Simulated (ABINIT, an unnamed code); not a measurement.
**Er (P6_3/mmc): electron-phonon coupling**

Aim: phonons of metallic Er (P6_3/mmc) and how strongly they couple to the electrons.

Method: DFT PBE, scalar-relativistic, plane waves, PseudoDojo norm-conserving, 4f in core pseudopotentials, in ABINIT 10.8.3.

This is a report of a sequence of runs, with most program output left out.

### 1. The starting structure

The structure is hexagonal, space group P6_3/mmc (No. 194). The conventional cell has a = 3.559 Å, b = 3.559 Å, c = 5.587 Å, α = 90.00°, β = 90.00°, γ = 120.00°. Nearest to Er lie 12 Er at 3.47 to 3.56 Å.

As a file:

```
Er
1.0
     3.55880    0.00000    0.00000
    -1.77940    3.08201    0.00000
     0.00000    0.00000    5.58740
Er
2
Direct
  0.33333 0.66667 0.25000
  0.66667 0.33333 0.75000
```

### 2. A probe with smearing

A first run with smearing and empty bands tells whether the crystal has a gap, which decides between fixed occupations and smearing later on.

Input file probe.abi:

```
# ground state
tolvrs 1.0d-08
prtden 1
prtwf 1

# basis, mesh and filling
ecut 22.0
ngkpt 6 6 4
nshiftk 1
shiftk 0.0 0.0 0.0
istwfk *1
occopt 7
tsmear 0.005
nband 18
nstep 100
diemac 9.0
prtebands 0
prtgsr 0

# cell and atoms
acell 3*1.0 Angstrom
rprim 
    3.5588 0.0 0.0
    -1.7794 3.082011207 0.0
    0.0 0.0 5.5874
ntypat 1
znucl 68
natom 2
typat 1 1
xred 
    1/3 2/3 0.25
    2/3 1/3 0.75
pp_dirpath "./pseudo"
pseudos "Er.upf"
```

The run is started by

```
OMP_NUM_THREADS=1 mpirun -n 16 abinit probe.abi > probe.log
```

Run time: 3.3 s. Hardware: 16 MPI ranks of Arm Neoverse V2, shared host; 51 s of CPU time.

Read from the output:

| Item | Value |
| --- | --- |
| volume per atom | 30.64 Å³ |
| pressure | -1.197 GPa |
| gap on the k-mesh | 0 eV |

No gap opens on this mesh, so smearing is kept; the printed pressure holds the stress of the finite basis too.

### 3. Relaxing the cell and atoms

The harmonic expansion needs vanishing forces, and a free crystal bears no stress, so cell and atoms are brought to rest. Stress is more sensitive to the basis than forces are: the last 3 Ha under the cutoff are smoothed with ecutsm, and the cutoff is raised above that of the later runs.

Input file relax.abi:

```
# relaxation
ionmov 2
optcell 2
dilatmx 1.08
ntime 40
tolmxf 1.0d-05
tolvrs 1.0d-14
prtwf 0
prtden 0
chksymtnons 0

# basis, mesh and filling
ecut 28.0
ecutsm 3.0
ngkpt 9 9 6
nshiftk 1
shiftk 0.0 0.0 0.0
istwfk *1
occopt 7
tsmear 0.01
nband 18
nstep 100
diemac 1000000.0
prtebands 0
prtgsr 0

# cell and atoms
acell 3*1.0 Angstrom
rprim 
    3.5588 0.0 0.0
    -1.7794 3.082011207 0.0
    0.0 0.0 5.5874
ntypat 1
znucl 68
natom 2
typat 1 1
xred 
    1/3 2/3 0.25
    2/3 1/3 0.75
pp_dirpath "./pseudo"
pseudos "Er.upf"
```

The run is started by

```
OMP_NUM_THREADS=1 mpirun -n 16 abinit relax.abi > relax.log
```

Wall time 28 s (16 MPI ranks).

Relaxation path:

```tsv
step	energy less that of the first step (eV)	largest force (eV/Å)	volume (Å³)
1	0.0000	0.0000	61.28
2	0.0000	0.0000	61.27
3	-0.0003	0.0000	61.13
4	-0.0003	0.0000	61.14
5	-0.0003	0.0000	61.20
```

```tsv
conventional cell, symmetrised	before	after	change
a (Å)	3.559	3.564	+0.1 %
b (Å)	3.559	3.564	+0.1 %
c (Å)	5.587	5.564	-0.4 %
volume (Å³/atom)	30.64	30.60	-0.1 %
```

Final coordinates:

```xyz
2
Lattice="3.5639 0.0000 0.0000 -1.7820 3.0864 0.0000 0.0000 0.0000 5.5637" Properties=species:S:1:pos:R:3 pbc="T T T"
Er    0.0000    2.0576    1.3909
Er    1.7820    1.0288    4.1727
```

Numbers from this step:

```yaml
volume_per_atom: 30.60 Å³
pressure: 4.32e-5 GPa
```

The volume changes by -0.1 % in this run and stands -0.1 % from the first cell.

### 4. Self-consistent run for the response

The response is built on these wavefunctions, so the potential is converged far more tightly than an energy would need. Smearing stays on, as the first look found no gap above 0.3 eV.

Input file gs.abi:

```
# ground state
tolvrs 1.0d-16
prtden 1
prtwf 1

# basis, mesh and filling
ecut 22.0
ngkpt 12 12 6
nshiftk 1
shiftk 0.0 0.0 0.0
istwfk *1
occopt 7
tsmear 0.01
nband 18
nstep 100
diemac 1000000.0
prtebands 0
prtgsr 0

# cell and atoms
acell 3*1.0 Angstrom
rprim 
    3.563923418 0.0 0.0
    -1.781961709 3.086448217 0.0
    0.0 0.0 5.563654283
ntypat 1
znucl 68
natom 2
typat 1 1
xred 
    1/3 2/3 0.25
    2/3 1/3 0.75
pp_dirpath "./pseudo"
pseudos "Er.upf"
```

The run is started by

```
OMP_NUM_THREADS=1 mpirun -n 16 abinit gs.abi > gs.log
```

Elapsed: 7.5 s, on 16 MPI ranks; 2 min of CPU time.

Numbers from this step:

| Item | Value |
| --- | --- |
| pressure | -1.141 GPa |

The cell stands at -1.1 GPa: the relaxation ran with a smoothed and higher cutoff and on another k mesh.

### 5. Linear response at Γ

At q = 0 one unit cell holds all displacements. The response is solved for single atoms along the cell's directions, and symmetry skips those that follow from others. The crystal is treated as a metal, which screens a static field, so no field response is asked.

Input file dfpt_gamma.abi:

```

# common to the responses
getwfk_filepath "gso_WFK"
kptopt 2
nqpt 1
qpt 0.0 0.0 0.0
asr 0
chneut 0

# displacements
rfphon 1
rfatpol 1 2
rfdir 1 1 1
tolvrs 1.0d-10
prtwf 0
prtpot 1

# basis, mesh and filling
ecut 22.0
ngkpt 12 12 6
nshiftk 1
shiftk 0.0 0.0 0.0
istwfk *1
occopt 7
tsmear 0.01
nband 18
nstep 100
diemac 1000000.0
prtebands 0
prtgsr 0

# cell and atoms
acell 3*1.0 Angstrom
rprim 
    3.563923418 0.0 0.0
    -1.781961709 3.086448217 0.0
    0.0 0.0 5.563654283
ntypat 1
znucl 68
natom 2
typat 1 1
xred 
    1/3 2/3 0.25
    2/3 1/3 0.75
pp_dirpath "./pseudo"
pseudos "Er.upf"
```

The run is started by

```
OMP_NUM_THREADS=1 mpirun -n 16 abinit dfpt_gamma.abi > dfpt_gamma.log
```

Run time: 33 s. Hardware: 16 MPI ranks; 8.6 min of CPU time.

This step gave:

```yaml
largest_acoustic_frequency_at_the_zone_centre_before_the_sum_rule: 2.84 cm⁻¹
highest_optical_zone_centre_mode_no_lo_to_term: 113.7 cm⁻¹
lowest_optical_zone_centre_mode: 66.95 cm⁻¹
```

The acoustic modes at Γ come out as far as 2.8 cm⁻¹ from zero, where they should vanish, a small numerical error.

### 6. Phonons on a q mesh

Linear response treats each wavevector of the 4×4×2 mesh in the unit cell; the first-order potentials are kept for the electron-phonon matrix elements.

Input file dfpt_q.abi:

```
ndtset 7

# wavevectors
qpt1 0.25 0.0 0.0
qpt2 0.5 0.0 0.0
qpt3 0.25 0.25 0.0
qpt4 0.0 0.0 0.5
qpt5 0.25 0.0 0.5
qpt6 0.5 0.0 0.5
qpt7 0.25 0.25 0.5

# displacements
getwfk_filepath "gso_WFK"
getwfq_filepath "gso_WFK"
kptopt 3
nqpt 1
rfphon 1
rfatpol 1 2
rfdir 1 1 1
tolvrs 1.0d-10
prtwf 0
prtpot 1

# basis, mesh and filling
ecut 22.0
ngkpt 12 12 6
nshiftk 1
shiftk 0.0 0.0 0.0
istwfk *1
occopt 7
tsmear 0.01
nband 18
nstep 100
diemac 1000000.0
prtebands 0
prtgsr 0

# cell and atoms
acell 3*1.0 Angstrom
rprim 
    3.563923418 0.0 0.0
    -1.781961709 3.086448217 0.0
    0.0 0.0 5.563654283
ntypat 1
znucl 68
natom 2
typat 1 1
xred 
    1/3 2/3 0.25
    2/3 1/3 0.75
pp_dirpath "./pseudo"
pseudos "Er.upf"
```

The run is started by

```
OMP_NUM_THREADS=1 mpirun -n 16 abinit dfpt_q.abi > dfpt_q.log
```

It took 17 min on 16 MPI ranks; 4.6 h of CPU time.

Read from the output:

- lowest mode on the q mesh (acoustic ones at the zone centre apart): 42.96 cm⁻¹

Frequencies (cm⁻¹) before the sum rule at the irreducible wavevectors but Γ, which is solved apart; negative means imaginary. Frequencies by wavevector:

```tsv
q (fractions)	star	mode 1	mode 2	mode 3	mode 4	mode 5	mode 6
0.25 0 0	6	42.96	44.22	70.38	81.37	89.22	112.6
0.5 0 0	3	57.23	67.32	91.12	100.5	103.2	104.1
0.25 0.25 0	6	69.06	72.02	79.32	97.73	99.86	100.3
0 0 0.5	1	48.59	48.59	48.59	48.59	82.21	82.21
0.25 0 0.5	6	64.29	64.29	64.54	64.54	94.8	94.8
0.5 0 0.5	3	68.1	68.1	77.63	77.63	101.3	101.3
0.25 0.25 0.5	6	54.96	54.96	89.75	89.75	102.7	102.7
```

### 7. Dispersion

anaddb transforms the dynamical matrices to force constants and back along the path; points of the mesh come back as solved, but for the sum rule and, in polar crystals, the LO-TO term at Γ; the rest is interpolation.

Input file anaddb.abi:

```
ddb_filepath "all_DDB"
output_file "anaddb.abo"
outdata_prefix "anaddb"
ifcflag 1
ngqpt 4 4 2
nqshft 1
q1shft 0.0 0.0 0.0
asr 1
chneut 0
dipdip 0
dipquad 0
quadquad 0
enunit 0
eivec 0
nph1l 93
qph1l 
    0.0 0.0 0.0 1.0
    0.05 0.0 0.0 1.0
    0.1 0.0 0.0 1.0
    0.15 0.0 0.0 1.0
    0.2 0.0 0.0 1.0
    0.25 0.0 0.0 1.0
    0.3 0.0 0.0 1.0
    0.35 0.0 0.0 1.0
    0.4 0.0 0.0 1.0
    0.45 0.0 0.0 1.0
    0.5 0.0 0.0 1.0
    0.48333333 0.03333333 0.0 1.0
    0.46666667 0.06666667 0.0 1.0
    0.45 0.1 0.0 1.0
    0.43333333 0.13333333 0.0 1.0
    0.41666667 0.16666667 0.0 1.0
    0.4 0.2 0.0 1.0
    0.38333333 0.23333333 0.0 1.0
    0.36666667 0.26666667 0.0 1.0
    0.35 0.3 0.0 1.0
    0.33333333 0.33333333 0.0 1.0
    0.3 0.3 0.0 1.0
    0.26666667 0.26666667 0.0 1.0
    0.23333333 0.23333333 0.0 1.0
    0.2 0.2 0.0 1.0
    0.16666667 0.16666667 0.0 1.0
    0.13333333 0.13333333 0.0 1.0
    0.1 0.1 0.0 1.0
    0.06666667 0.06666667 0.0 1.0
    0.03333333 0.03333333 0.0 1.0
    0.0 0.0 0.0 1.0
    0.0 0.0 0.05 1.0
    0.0 0.0 0.1 1.0
    0.0 0.0 0.15 1.0
    0.0 0.0 0.2 1.0
    0.0 0.0 0.25 1.0
    0.0 0.0 0.3 1.0
    0.0 0.0 0.35 1.0
    0.0 0.0 0.4 1.0
    0.0 0.0 0.45 1.0
    0.0 0.0 0.5 1.0
    0.05 0.0 0.5 1.0
    0.1 0.0 0.5 1.0
    0.15 0.0 0.5 1.0
    0.2 0.0 0.5 1.0
    0.25 0.0 0.5 1.0
    0.3 0.0 0.5 1.0
    0.35 0.0 0.5 1.0
    0.4 0.0 0.5 1.0
    0.45 0.0 0.5 1.0
    0.5 0.0 0.5 1.0
    0.48333333 0.03333333 0.5 1.0
    0.46666667 0.06666667 0.5 1.0
    0.45 0.1 0.5 1.0
    0.43333333 0.13333333 0.5 1.0
    0.41666667 0.16666667 0.5 1.0
    0.4 0.2 0.5 1.0
    0.38333333 0.23333333 0.5 1.0
    0.36666667 0.26666667 0.5 1.0
    0.35 0.3 0.5 1.0
    0.33333333 0.33333333 0.5 1.0
    0.3 0.3 0.5 1.0
    0.26666667 0.26666667 0.5 1.0
    0.23333333 0.23333333 0.5 1.0
    0.2 0.2 0.5 1.0
    0.16666667 0.16666667 0.5 1.0
    0.13333333 0.13333333 0.5 1.0
    0.1 0.1 0.5 1.0
    0.06666667 0.06666667 0.5 1.0
    0.03333333 0.03333333 0.5 1.0
    0.0 0.0 0.5 1.0
    0.5 0.0 0.5 1.0
    0.5 0.0 0.45 1.0
    0.5 0.0 0.4 1.0
    0.5 0.0 0.35 1.0
    0.5 0.0 0.3 1.0
    0.5 0.0 0.25 1.0
    0.5 0.0 0.2 1.0
    0.5 0.0 0.15 1.0
    0.5 0.0 0.1 1.0
    0.5 0.0 0.05 1.0
    0.5 0.0 0.0 1.0
    0.33333333 0.33333333 0.5 1.0
    0.33333333 0.33333333 0.45 1.0
    0.33333333 0.33333333 0.4 1.0
    0.33333333 0.33333333 0.35 1.0
    0.33333333 0.33333333 0.3 1.0
    0.33333333 0.33333333 0.25 1.0
    0.33333333 0.33333333 0.2 1.0
    0.33333333 0.33333333 0.15 1.0
    0.33333333 0.33333333 0.1 1.0
    0.33333333 0.33333333 0.05 1.0
    0.33333333 0.33333333 0.0 1.0
```

Input file mrgddb.in:

```
all_DDB
merged
8
dfpt_gammao_DDB
dfpt_qo_DS1_DDB
dfpt_qo_DS2_DDB
dfpt_qo_DS3_DDB
dfpt_qo_DS4_DDB
dfpt_qo_DS5_DDB
dfpt_qo_DS6_DDB
dfpt_qo_DS7_DDB
```

The run is started by

```
mrgddb < mrgddb.in > mrgddb.log
OMP_NUM_THREADS=1 anaddb anaddb.abi > anaddb.log
```

It took 0.53 s on 1 thread.

Numbers from this step:

| Item | Value |
| --- | --- |
| lowest frequency on the path | 0 cm⁻¹ |

Anaddb. Phonon branches along the path, in cm⁻¹:

```tsv
point	branch 1	branch 2	branch 3	branch 4	branch 5	branch 6
Γ	0	0	0	67	67	114
halfway	43	44	70	81	89	113
M	57	67	91	101	103	104
halfway	68	72	88	98	100	101
K	82	82	85	85	93	102
halfway	50	52	70	88	93	111
Γ	0	0	0	67	67	114
halfway	27	27	45	62	62	106
A	49	49	49	49	82	82
halfway	64	64	64	64	95	95
L	68	68	78	78	101	101
halfway	57	57	90	90	102	102
H	52	52	97	97	102	102
halfway	57	57	76	76	98	98
A	49	49	49	49	82	82
jump to L	68	68	78	78	101	101
halfway	63	64	84	94	102	103
M	57	67	91	101	103	104
jump to H	52	52	97	97	102	102
halfway	64	64	94	98	98	100
K	82	82	85	85	93	102
```

All branches are real along the path.

### 8. Density of states

Sums over the zone need many more wavevectors than were solved, so the interpolation is sampled on a dense mesh.

Input file anaddb.abi:

```
ddb_filepath "all_DDB"
output_file "anaddb.abo"
outdata_prefix "anaddb"
ifcflag 1
ngqpt 4 4 2
nqshft 1
q1shft 0.0 0.0 0.0
asr 1
chneut 0
dipdip 0
dipquad 0
quadquad 0
prtdos 2
ng2qpt 15 15 8
dosdeltae 4.5563e-06
ntemper 11
temperinc 100.0
tempermin 0.0
```

The run is started by

```
OMP_NUM_THREADS=1 anaddb anaddb.abi > anaddb.log
```

It took 0.57 s on 1 thread.

This step gave:

| Item | Value |
| --- | --- |
| share of modes beyond 3i cm⁻¹ on the dense interpolated mesh | 0 |
| zero-point energy per atom | 14.62 meV |
| heat capacity at 300 K | 24.63 J/(mol atoms K) |
| vibrational entropy at 300 K | 50.45 J/(mol atoms K) |

The phonon density of states has structure finer than the step of the table below, so its rows give means over 5 cm⁻¹, whole bins alone (the curve runs from -30 to 144 cm⁻¹). Peaks (cm⁻¹: height): 58.0: 0.114, 84.0: 0.106, 101.0: 0.211.

Tetrahedra. The phonon density of states by wavenumber; means over each step:

```tsv
wavenumber (cm⁻¹)	phonon density of states (1/cm⁻¹/cell)
0	7.5e-6
5	1.4e-4
10	5.5e-4
15	0.00182
20	0.00340
25	0.00565
30	0.00855
35	0.0125
40	0.0177
45	0.0261
50	0.0421
55	0.0964
60	0.0991
65	0.0837
70	0.0730
75	0.0685
80	0.0827
85	0.0977
90	0.0838
95	0.102
100	0.156
105	0.0965
110	0.0349
115	0.00551
120	0
```

Harmonic thermodynamic functions per atom, summed over the density of states scaled to three modes an atom; melting is ignored. Thermodynamic functions:

```tsv
T (K)	F_vib (meV/atom)	S (J/mol-atom/K)	C_V (J/mol-atom/K)
0	14.62	0	0
50	12.82	10.49	16.49
100	3.58	24.26	22.32
200	-30.86	40.53	24.25
300	-78.34	50.45	24.63
400	-134.5	57.56	24.77
500	-197.1	63.09	24.83
600	-264.9	67.63	24.86
700	-337.1	71.46	24.89
800	-412.9	74.78	24.9
900	-491.9	77.72	24.91
1000	-573.9	80.34	24.91
```

At 300 K the heat capacity has reached 99 % of the Dulong-Petit value.

### 9. Levels on a dense mesh

The coupling is a sum over pairs of states at the Fermi level and needs a much denser mesh than the density does.

Input file nscf.abi:

```
# bands on a dense mesh
iscf -2
getden_filepath "gso_DEN"
tolwfr 1.0d-16
nbdbuf 2
prtwf 1

# basis, mesh and filling
ecut 22.0
ngkpt 24 24 12
nshiftk 1
shiftk 0.0 0.0 0.0
istwfk *1
occopt 7
tsmear 0.01
nband 18
nstep 100
diemac 1000000.0
prtebands 0
prtgsr 0

# cell and atoms
acell 3*1.0 Angstrom
rprim 
    3.563923418 0.0 0.0
    -1.781961709 3.086448217 0.0
    0.0 0.0 5.563654283
ntypat 1
znucl 68
natom 2
typat 1 1
xred 
    1/3 2/3 0.25
    2/3 1/3 0.75
pp_dirpath "./pseudo"
pseudos "Er.upf"
```

The run is started by

```
OMP_NUM_THREADS=1 mpirun -n 16 abinit nscf.abi > nscf.log
```

It took 31 s on 16 MPI ranks.

### 10. Coupling on the Fermi surface

The double-delta sum over the Fermi surface is done by tetrahedra, which need no width.

Input file eph.abi:

```
# electron-phonon driver
optdriver 7
eph_task 1
getwfk_filepath "nscfo_WFK"
getddb_filepath "all_DDB"
getdvdb_filepath "all_DVDB"
ddb_ngqpt 4 4 2
eph_intmeth 2
eph_fsewin 0.15
symdynmat 0
dipdip 0
dipquad 0
quadquad 0
ph_ngqpt 12 12 12
ph_nqshift 1
ph_qshift 0.0 0.0 0.0
ph_intmeth 1
ph_smear 3.0 meV
ph_ndivsm 8
ph_nqpath 8
ph_qpath 
    0.0 0.0 0.0
    0.5 0.0 0.0
    0.33333333 0.33333333 0.0
    0.0 0.0 0.0
    0.0 0.0 0.5
    0.5 0.0 0.5
    0.33333333 0.33333333 0.5
    0.0 0.0 0.5
prtphdos 0

# basis, mesh and filling
ecut 22.0
ngkpt 24 24 12
nshiftk 1
shiftk 0.0 0.0 0.0
istwfk *1
occopt 7
tsmear 0.01
nband 18
nstep 100
diemac 1000000.0
prtebands 0
prtgsr 0

# cell and atoms
acell 3*1.0 Angstrom
rprim 
    3.563923418 0.0 0.0
    -1.781961709 3.086448217 0.0
    0.0 0.0 5.563654283
ntypat 1
znucl 68
natom 2
typat 1 1
xred 
    1/3 2/3 0.25
    2/3 1/3 0.75
pp_dirpath "./pseudo"
pseudos "Er.upf"
```

The run is started by

```
mrgdv merge all_DVDB dfpt_gammao_POT1 dfpt_gammao_POT3 dfpt_qo_DS1_POT1 dfpt_qo_DS1_POT2 dfpt_qo_DS1_POT3 dfpt_qo_DS2_POT1 dfpt_qo_DS2_POT2 dfpt_qo_DS2_POT3 dfpt_qo_DS3_POT1 dfpt_qo_DS3_POT3 dfpt_qo_DS4_POT1 dfpt_qo_DS4_POT3 dfpt_qo_DS5_POT1 dfpt_qo_DS5_POT2 dfpt_qo_DS5_POT3 dfpt_qo_DS6_POT1 dfpt_qo_DS6_POT2 dfpt_qo_DS6_POT3 dfpt_qo_DS7_POT1 dfpt_qo_DS7_POT3
OMP_NUM_THREADS=1 mpirun -n 16 abinit eph.abi > eph.log
```

Run time: 1.9 min. Hardware: 16 MPI ranks.

Numbers from this step:

```
electron-phonon coupling constant                   : 0.6942
density of states at the Fermi level                : 3.497 states/eV/cell
logarithmic mean frequency weighted by the coupling : 105.5 K
```

Couplings of single modes at the solved wavevectors; frequencies and widths converted from Hartree. Mode couplings, the first 40 of 45 rows:

```tsv
q (fractions)	mode	frequency (cm⁻¹)	lambda	linewidth (GHz)
0 0 0	4	66.9	1.292	236.4
0 0 0	5	66.9	1.305	238.8
0 0 0	6	113.6	0.1094	57.67
0.25 0 0	1	43	0.1694	12.77
0.25 0 0	2	44.1	0.0703	5.59
0.25 0 0	3	70.4	0.1623	32.84
0.25 0 0	4	81.4	0.0789	21.34
0.25 0 0	5	89.2	0.1519	49.38
0.25 0 0	6	112.6	0.0224	11.61
0.5 0 0	1	57.2	0.0255	3.41
0.5 0 0	2	67.3	0.0965	17.83
0.5 0 0	3	91.1	0.4441	150.6
0.5 0 0	4	100.6	0.1029	42.49
0.5 0 0	5	103.2	0.072	31.34
0.5 0 0	6	104.1	0.0269	11.88
0.25 0.25 0	1	69	0.0822	15.99
0.25 0.25 0	2	72	0.1048	22.19
0.25 0.25 0	3	79.3	0.2151	55.27
0.25 0.25 0	4	97.7	0.131	51.11
0.25 0.25 0	5	99.9	0.1283	52.25
0.25 0.25 0	6	100.3	0.0375	15.4
0 0 0.5	1	48.6	0.0342	3.29
0 0 0.5	2	48.6	0.0347	3.35
0 0 0.5	3	48.6	0.0339	3.27
0 0 0.5	4	48.6	0.0325	3.13
0 0 0.5	5	82.2	0.2221	61.23
0 0 0.5	6	82.2	0.2221	61.23
0.25 0 0.5	1	64.3	0.1004	16.94
0.25 0 0.5	2	64.3	0.1006	16.96
0.25 0 0.5	3	64.5	0.064	10.9
0.25 0 0.5	4	64.5	0.064	10.9
0.25 0 0.5	5	94.8	0.0549	20.13
0.25 0 0.5	6	94.8	0.0548	20.11
0.5 0 0.5	1	68.1	0.1476	27.92
0.5 0 0.5	2	68.1	0.1476	27.92
0.5 0 0.5	3	77.6	0.0847	20.85
0.5 0 0.5	4	77.6	0.0846	20.82
0.5 0 0.5	5	101.3	0.0756	31.66
0.5 0 0.5	6	101.3	0.0757	31.7
0.25 0.25 0.5	1	54.9	0.2128	26.22
```

The run also writes an interpolated α²F; it is smeared by 3 meV, which distorts soft spectra, and is not used here.

λ sums to 0.69 on the q mesh, where the acoustic modes at Γ count as zero; the strongest single coupling, 1.3, is that of mode 5 at q = (0 0 0) (the Gaussian sums give totals of 0.60 and 0.49), a spike that the Gaussian sums don't show.

### 11. Coupling on the Fermi surface

The same sum with Gaussians of 0.14 eV shows how far λ hangs on the way of summing.

Changes to eph.abi since step 10:

```diff
@@ -7,3 +7,4 @@
 ddb_ngqpt 4 4 2
-eph_intmeth 2
+eph_intmeth 1
+eph_fsmear 0.005
 eph_fsewin 0.15
```

The run is started by

```
OMP_NUM_THREADS=1 mpirun -n 16 abinit eph.abi > eph.log
```

Run time: 2.6 min. Hardware: 16 MPI ranks.

Read from the output:

```yaml
electron_phonon_coupling_constant: 0.6003
logarithmic_mean_frequency_weighted_by_the_coupling: 104.1 K
```

Couplings of single modes at the solved wavevectors; frequencies and widths converted from Hartree. Mode couplings, the first 40 of 45 rows:

```tsv
q (fractions)	mode	frequency (cm⁻¹)	lambda	linewidth (GHz)
0 0 0	4	66.9	0.2748	50.31
0 0 0	5	66.9	0.2748	50.31
0 0 0	6	113.6	0.0549	28.93
0.25 0 0	1	43	0.0958	7.22
0.25 0 0	2	44.1	0.0935	7.43
0.25 0 0	3	70.4	0.1048	21.19
0.25 0 0	4	81.4	0.1105	29.89
0.25 0 0	5	89.2	0.1289	41.9
0.25 0 0	6	112.6	0.0306	15.82
0.5 0 0	1	57.2	0.0822	10.99
0.5 0 0	2	67.3	0.0886	16.36
0.5 0 0	3	91.1	0.1218	41.31
0.5 0 0	4	100.6	0.0491	20.26
0.5 0 0	5	103.2	0.0626	27.23
0.5 0 0	6	104.1	0.0325	14.36
0.25 0.25 0	1	69	0.1146	22.28
0.25 0.25 0	2	72	0.118	24.98
0.25 0.25 0	3	79.3	0.1312	33.71
0.25 0.25 0	4	97.7	0.1036	40.41
0.25 0.25 0	5	99.9	0.0898	36.57
0.25 0.25 0	6	100.3	0.0478	19.62
0 0 0.5	1	48.6	0.0544	5.25
0 0 0.5	2	48.6	0.0544	5.25
0 0 0.5	3	48.6	0.0544	5.25
0 0 0.5	4	48.6	0.0544	5.25
0 0 0.5	5	82.2	0.1006	27.74
0 0 0.5	6	82.2	0.1006	27.74
0.25 0 0.5	1	64.3	0.12	20.23
0.25 0 0.5	2	64.3	0.12	20.23
0.25 0 0.5	3	64.5	0.087	14.81
0.25 0 0.5	4	64.5	0.087	14.81
0.25 0 0.5	5	94.8	0.0618	22.66
0.25 0 0.5	6	94.8	0.0618	22.66
0.5 0 0.5	1	68.1	0.1606	30.37
0.5 0 0.5	2	68.1	0.1606	30.37
0.5 0 0.5	3	77.6	0.0832	20.49
0.5 0 0.5	4	77.6	0.0832	20.49
0.5 0 0.5	5	101.3	0.0839	35.14
0.5 0 0.5	6	101.3	0.0839	35.14
0.25 0.25 0.5	1	54.9	0.2464	30.36
```

The run also writes an interpolated α²F; it is smeared by 3 meV, which distorts soft spectra, and is not used here.

λ sums to 0.60 on the q mesh, where the acoustic modes at Γ count as zero, against 0.69 by tetrahedra; the strongest single coupling, 0.27, is that of mode 4 at q = (0 0 0).

[end of part 1 of 2]

[Host names and launcher messages were left out of these logs when they were recorded.]

[Logs are printed without paths, hosts, clocks, repeated set-up lines and the standing remarks that a program may print on its own settings, such as how far it seeks lower states.]

[Hosts, paths, dates, database ids (printed as entryN), source tags and the programs' standing remarks are cut or masked in the printed files.]
